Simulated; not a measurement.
# Mg (P6_3/mmc, 2 atoms in the cell): from the cell to its phonons, part 2 of 2

Task: relax Mg (P6_3/mmc, 2 atoms in the cell), then find its harmonic phonons.

DFT PBEsol, scalar-relativistic, plane waves, PAW; PAW set soft_1.

So far. Step 3 (Relaxing to small forces for the phonons): The forces vanish by symmetry and the pressure is 0.004 GPa, within the tolerances set. The cell now holds 22.50 Å³/atom. Step 4 (Modes at Γ): Before it was imposed, the acoustic sum rule was missed by 7.6e-5 eV/Å². Small misses are needed for a sound result but don't prove that mesh and cutoff are converged. The lowest optical mode is real, 128 cm⁻¹. The relaxed cell has a = 3.179, c = 5.140 Å (conventional setting).

### 5. The dispersion

Stability and thermal properties need the whole zone. Linear response on a 3×3×2 q mesh gives force constants as far as a supercell of that size would.

Input file input.yaml:

```yaml
crystal:
  lattice:
    - [3.1792723024, 0.0, 0.0]
    - [-1.5896361512, 2.7533305795, 0.0]
    - [0.0, 0.0, 5.1396623447]
  atoms:
    - { symbol: Mg, position: [0.3333333333, 0.6666666667, 0.25] }
    - { symbol: Mg, position: [0.6666666667, 0.3333333333, 0.75] }
kpoints:
  mp_grid: { grid: [18, 18, 10] }
hamiltonian:
  xc: pbesol
  pseudopotentials: { kind: paw, paw: { folder: soft_1 }, xc_functional: pbe }
scf:
  occupations: { method: methfessel_paxton, width: 0.2 }
output:
  eigenvalues: true
phonons:
  method: dfpt
  qmesh: [3, 3, 2]
  temperatures: { t_max: 1000, t_step: 50 }
  qpath:
    path:
      - [[0.0, 0.0, 0.0], [0.5, 0.0, 0.0], [0.33333333, 0.33333333, 0.0], [0.0, 0.0, 0.0], [0.0, 0.0, 0.5], [0.5, 0.0, 0.5], [0.33333333, 0.33333333, 0.5], [0.0, 0.0, 0.5]]
      - [[0.5, 0.0, 0.5], [0.5, 0.0, 0.0]]
      - [[0.33333333, 0.33333333, 0.5], [0.33333333, 0.33333333, 0.0]]
    npoints: 10
```

Started as:

```console
> dft run input.yaml --threads 8 --pin off --max-ram 15360MiB --backend cpu --events-out ev --progress --plain --runs-dir out
```

Numbers of over 12 decimals in the logs are rounded to 6 here.

The program printed:

```text
[...]
Crystal: 2 atoms, lattice volume = 44.990 Å³
Basis set: ecut = 420 eV, 881 PW (Γ), exchange–correlation on 48×48×72 points (8 copies of the dense FFT grid, shifted against one another)
Bands: 14, of which v1, the nominal top of the filled ones, is band 10 counted from 1 (9 counted from 0)
Symmetry: 24 space group operations
k-points: 222 of 3240
[...]
SCF iter   1: F=—  HF=-3824.134774 eV  |F-HF|=—  |Δ(HF+E_count)|=         —  Δρ=1.40e-2  dr2=1.17e-1  ethr=3.10e-3  ⟨swp⟩=5.0  Hψ=15419  notcnv=0
[...]
SCF iter   7: F=-3824.104363 eV  HF=-3824.104363 eV  |F-HF|=2.27e-12  |Δ(HF+E_count)|=   1.74e-9  S|Δr|=    0.00e0  Δρ=8.62e-8  dr2=1.63e-12  ethr=1.00e-12  ⟨swp⟩=4.5  Hψ=15861  notcnv=0
SCF 1 converged in 7 iterations: F = -3824.104363 eV  dr2 = 1.63e-12
[...]
NSCF: frozen V_eff on 222 k-points
[...]
DFPT response loops at q = (0, 0, 0) (fractional): preconditioner auto → Kerker (q_TF=auto, 2.383 Å⁻¹) (partly filled bands, converged f_vac=0.000); β = 1.00, the filter's whole step (`scf.mixing.beta` (0.50) is not read by the response loops under this deck's `scf.mixing.preconditioner`; to damp them name `kerker` or `kerker_dos`, under which they read `scf.mixing.beta`, and type it under 1.00, their step now; both keys bind the ground state too); Broyden in place of MSR1
[...]
SCF converged after 7 iterations
[...]
Free energy (F): -3824.104363 eV
[...]
Internal energy: -3824.103365 eV  (E = F + TS)
E sigma→0 (E₀):  -3824.104113 eV
Entropy (-TS):   -0.000998 eV (-0.499 meV/atom)
Fermi energy:    5.721237 eV
[...]
--- Band table (eV; the first three rows and the last of 222) ---
  k-point 0: bands = [... 6 lower, -36.8136, -36.8136, -1.2841, 4.0391, 4.5310, 16.7243, 16.7243, 16.8725]
  k-point 1: bands = [... 6 lower, -36.8137, -36.8137, -1.2268, 3.2234, 5.4449, 16.7690, 16.7690, 16.9102]
  k-point 2: bands = [... 6 lower, -36.8141, -36.8141, -1.0551, 2.3035, 6.6595, 15.7163, 16.8999, 16.8999]
  k-point 221: bands = [... 6 lower, -36.8211, -36.8211, 5.9172, 5.9172, 6.3840, 6.3840, 7.3146, 7.3146]
--- Phonons (Γ-DFPT): 2 representative perturbations + reference (Σ response iterations 6) ---
  ASR residual: 7.820e-5 → 0.000e0 eV/Å²; symmetrization residual: 1.256e-12 eV/Å²
  ASR residual per site (eV/Å²): 7.82e-5 7.82e-5
  Γ frequencies (cm⁻¹): 0.00 0.00 0.00 128.33 128.33 254.74
--- Phonons (arbitrary-q DFPT): 6 irreducible q on the 3×3×2 mesh ---
  q = [0.0000, 0.0000, 0.0000] (star 1, of the zone-centre solve; hermiticity 5.88e-14, symmetrization 4.33e-13): -0.00 -0.00 0.00 128.33 128.33 254.74
  q = [0.0000, 0.0000, -0.5000] (star 1, 2 solved perturbations in 768 linear systems a pass and spin channel, the states on 546 of 3240 k-point pairs; hermiticity 1.45e-11, symmetrization 6.03e-9): 95.86 95.86 95.86 95.86 182.19 182.19
  q = [0.0000, 0.3333, 0.0000] (star 6, 3 solved perturbations on 1026 of 3240 k-point pairs; hermiticity 8.67e-8, symmetrization 7.88e-14): 107.51 113.15 174.54 196.32 218.05 224.97
[...]
sum rule: each row above includes the acoustic sum rule's correction from the zone centre's row sums; it moved no ω² by more than (0.94 cm⁻¹)²
  mesh force constants: q→R imaginary residual 0.00e0; ASR residual 7.820e-5 → 0.000e0 eV/Å²; symmetrization residual 1.111e-15 eV/Å²
  interpolated dispersion: 93 rows × 6 modes
  density of states and harmonic sums: on the 24×24×12 q-mesh, interpolated from the force constants of a 3×3×2 supercell (no non-analytic term)
  largest difference from the sums on the solved wave vectors: F 3.56e-2 eV, S 4.99e-5 and C_V 1.43e-5 eV/K
  zero-point energy: 0.064124 eV/cell   skipped modes (ω ≤ 0): 3   left out of the sums: 7.23e-5 of the cell's modes: C_V's classical limit lies that fraction below 3 k_B per atom; for a crystal, a wire or a layer, F and S can be off by more, and a phonons.interpolated_qmesh denser along its periods is the remedy for the sampling
```

It took 64 s on 8 threads of Arm Neoverse V1, shared host; peak memory 1.5 GiB; 8.1 min of CPU time.

Numbers from this step:

```yaml
sum_rule_residual_before_enforcement: 7.82e-5 eV/Å²
lowest_frequency_on_the_path: 0 cm⁻¹
highest_frequency_on_the_path_or_at_a_solved_wavevector: 254.7 cm⁻¹
mean_frequency: 172.4 cm⁻¹
debye_temperature_second_moment: 332 K
logarithmic_mean_frequency: 165 cm⁻¹
lowest_mode_on_the_q_mesh_acoustic_modes_at_gamma_apart: 95.86 cm⁻¹
zero_point_energy_per_atom: 32.06 meV
heat_capacity_at_300_k: 23.48 J/(mol atoms K)
vibrational_entropy_at_300_k: 31.52 J/(mol atoms K)
```

Frequencies (cm⁻¹) solved at each irreducible wavevector; negative means imaginary. Frequencies by wavevector, by row:

```
q in reciprocal lattice units  star  mode 1  mode 2  mode 3  mode 4  mode 5  mode 6
                        0 0 0     1       0       0       0   128.3   128.3   254.7
                     0 0 -0.5     1    95.9    95.9    95.9    95.9   182.2   182.2
                   0 0.3333 0     6   107.5   113.2   174.5   196.3   218.1     225
                0 0.3333 -0.5     6   142.7   142.7   155.2   155.2   229.6   229.6
              0.3333 0.3333 0     2   172.6   172.6   191.4   197.9   197.9   230.4
           0.3333 0.3333 -0.5     2   139.5   139.5   211.4   211.4   234.6   234.6
```

Interpolated from a 3×3×2 q mesh. The phonon branches at the labelled points (cm⁻¹):

| point | branch 1 | branch 2 | branch 3 | branch 4 | branch 5 | branch 6 |
| --- | --- | --- | --- | --- | --- | --- |
| Γ | 0 | 0 | 0 | 128 | 128 | 255 |
| halfway | 90 | 91 | 161 | 161 | 194 | 237 |
| M | 120 | 139 | 187 | 207 | 227 | 238 |
| halfway | 148 | 149 | 194 | 197 | 218 | 234 |
| K | 173 | 173 | 191 | 198 | 198 | 230 |
| halfway | 101 | 117 | 152 | 190 | 200 | 231 |
| Γ | 0 | 0 | 0 | 128 | 128 | 255 |
| halfway | 54 | 54 | 99 | 121 | 121 | 236 |
| A | 96 | 96 | 96 | 96 | 182 | 182 |
| halfway | 129 | 129 | 147 | 147 | 209 | 209 |
| L | 155 | 155 | 160 | 160 | 250 | 250 |
| halfway | 142 | 142 | 188 | 188 | 245 | 245 |
| H | 140 | 140 | 211 | 211 | 235 | 235 |
| halfway | 134 | 134 | 159 | 159 | 216 | 216 |
| A | 96 | 96 | 96 | 96 | 182 | 182 |
| jump to L | 155 | 155 | 160 | 160 | 250 | 250 |
| halfway | 131 | 143 | 178 | 187 | 237 | 249 |
| M | 120 | 139 | 187 | 207 | 227 | 238 |
| jump to H | 140 | 140 | 211 | 211 | 235 | 235 |
| halfway | 151 | 151 | 197 | 221 | 221 | 225 |
| K | 173 | 173 | 191 | 198 | 198 | 230 |

The phonon branches as a text plot (rows in cm⁻¹):

```
    249 |***               *****          ***            **
    239 |   *   ***             *        *   ******       ***
    228 |    * *********  *             *                  ******
    218 |     **   *   ***       *     *           *         ***
    207 |    ** *** * * **            *       ***   *       **
    196 |          *****  *       *          *   *   *     *  ***
    186 |    * **** * **  *        ***      *     *   *** ***
    175 |   * *     **  *                                 *     *
    164 |  * *      * ** * *      *       **             *
    154 |   *      *    * **           *****       *     *     *
    143 | **     **    *    *         * *   ******* *    ******
    133 |** *  ** *     **  ***  *    **           * *    *
    122 |     * **       **    **    *              *      **
    111 |     **           *     *  **               **
    101 |  * *            *       ***                 ***
     90 |                         *
     80 |   *               *   *
     69 | * *              *     *
     58 |  *
     48 |                   *   *
     37 |**                  * *
     27 |*                   * *
     16 |*
      5 |                     *
         Γ      M    K        Γ   A       L    H       A|L M|H  K
```

The phonon density of states has structure finer than the step of the table below, so its rows give means over 5 cm⁻¹, whole bins alone (the curve runs from 1 to 255 cm⁻¹). Peaks (cm⁻¹: height): 139.0: 0.0611, 187.0: 0.0445, 201.0: 0.0423, 233.0: 0.0707.

Tetrahedra on a 24×24×12 mesh, mean over bins of 2 cm-1. Interpolated from a 3×3×2 q mesh. Phonon density of states against wavenumber; means over each step:

wavenumber (cm⁻¹), phonon density of states (1/cm⁻¹/cell) and a bar:
```
        5     0.0000 
       10     0.0001 
       15     0.0001 
       20     0.0003 
       25     0.0004 
       30     0.0007 
       35     0.0010 
       40     0.0013 #
       45     0.0017 #
       50     0.0021 #
       55     0.0027 #
       60     0.0033 #
       65     0.0040 ##
       70     0.0048 ##
       75     0.0057 ###
       80     0.0068 ###
       85     0.0081 ####
       90     0.0096 ####
       95     0.0114 #####
      100     0.0135 ######
      105     0.0161 #######
      110     0.0195 #########
      115     0.0239 ###########
      120     0.0302 ##############
      125     0.0375 #################
      130     0.0464 #####################
      135     0.0550 #########################
      140     0.0568 ##########################
      145     0.0478 ######################
      150     0.0430 ####################
      155     0.0374 #################
      160     0.0356 ################
      165     0.0371 #################
      170     0.0381 ##################
      175     0.0400 ##################
      180     0.0419 ###################
      185     0.0436 ####################
      190     0.0343 ################
      195     0.0327 ###############
      200     0.0389 ##################
      205     0.0326 ###############
      210     0.0253 ############
      215     0.0272 #############
      220     0.0295 ##############
      225     0.0381 ##################
      230     0.0615 ############################
      235     0.0651 ##############################
      240     0.0465 #####################
      245     0.0280 #############
      250     0.0121 ######
```

Second derivatives of the energy by pair, one row for each kind of neighbour of each atom listed. Each entry sums the pair over the periodic images of the supercell that the q mesh stands for, and in a polar crystal it holds the long-range dipole part too. Force constants by pair, by row:

```csv
atom,neighbour,distance (Å),third of the trace (eV/Å²),along the pair's line (eV/Å²)
Mg1,itself,0,2.854,–
Mg1,Mg,3.158,-0.2417,-0.7472
Mg1,Mg,3.179,-0.2194,-0.664
Mg1,Mg,4.481,0.0113,0.0231
Mg1,Mg,5.14,-0.036,-0.1169
Mg1,Mg,5.494,-0.0126,-0.0169
Mg1,Mg,5.507,-0.0202,-0.0243
Mg1,Mg,6.044,0.0045,0.0147
Mg2,itself,0,2.854,–
Mg2,Mg,3.158,-0.2417,-0.7472
Mg2,Mg,3.179,-0.2194,-0.664
Mg2,Mg,4.481,0.0113,0.0231
Mg2,Mg,5.14,-0.036,-0.1169
Mg2,Mg,5.494,-0.0126,-0.0169
Mg2,Mg,5.507,-0.0202,-0.0243
Mg2,Mg,6.044,0.0045,0.0147
```

Harmonic thermodynamic functions per atom, from the density of states. Interpolated from a 3×3×2 q mesh. Thermodynamic functions, by row:

| T (K) | F_vib (meV/atom) | S (J/mol-atom/K) | C_V (J/mol-atom/K) |
| --- | --- | --- | --- |
| 0 | 32.06 | 0 | 0 |
| 50 | 31.82 | 1.944 | 5.497 |
| 100 | 29.04 | 9.109 | 15.31 |
| 200 | 12.36 | 22.3 | 21.83 |
| 300 | -15.8 | 31.52 | 23.48 |
| 400 | -52.18 | 38.38 | 24.11 |
| 500 | -94.86 | 43.79 | 24.4 |
| 600 | -142.6 | 48.26 | 24.56 |
| 700 | -194.7 | 52.05 | 24.66 |
| 800 | -250.3 | 55.35 | 24.73 |
| 900 | -309.2 | 58.27 | 24.77 |
| 1000 | -371 | 60.88 | 24.8 |

Harmonic mean-square displacement, third of the trace. Interpolated from a 3×3×2 q mesh. Mean square displacements, by row:

| T (K) | Mg1 U_eq (Å²) | Mg2 U_eq (Å²) |
| --- | --- | --- |
| 0 | 0.00445 | 0.00445 |
| 100 | 0.00622 | 0.00622 |
| 300 | 0.01467 | 0.01467 |
| 600 | 0.02852 | 0.02852 |

Symmetry leaves 6 wavevectors to solve. The lowest mode among them, the acoustic zeros apart, lies at q = (0, 0, -0.5) and is real, 95.9 cm⁻¹.

### 6. Outcome

```yaml
space_group_after_relaxation_within_0p01_a: P6_3/mmc
volume_per_atom: 22.5 Å³
electronic_character: no gap on this mesh
highest_optical_mode_at_the_zone_centre_no_lo_to_term: 255 cm⁻¹
lowest_optical_zone_centre_mode: 128 cm⁻¹
lowest_mode_on_the_q_mesh_acoustic_modes_at_gamma_apart: 95.9 cm⁻¹
highest_frequency_on_the_path_or_at_a_solved_wavevector: 255 cm⁻¹
zero_point_energy_per_atom: 32.1 meV
heat_capacity_at_300_k: 23.5 J/(mol atoms K)
vibrational_entropy_at_300_k: 31.5 J/(mol atoms K)
debye_temperature_second_moment: 332 K
imaginary_modes_on_the_3x3x2_q_mesh: none
```

The structure is a minimum as far as tested: no mode is imaginary at the 6 irreducible wavevectors of the 3×3×2 mesh, and the softest away from the acoustic zeros lies at 96 cm⁻¹. The optical modes at Γ span 128 to 255 cm⁻¹. With no gap, or one that is small against the smearing, the frequencies hang on the k mesh and the smearing, most of all near Kohn anomalies. The PAW files were made for PBE and serve the other functionals too. These are harmonic frequencies at zero temperature: anharmonic shifts, linewidths and thermal expansion are left out.

[Logs are printed without paths, hosts, clocks, repeated set-up lines and the standing remarks that a program may print on its own settings, such as how far it seeks lower states.]

[Hosts, paths, dates, database ids (printed as entryN), source tags and the programs' standing remarks are cut or masked in the printed files.]
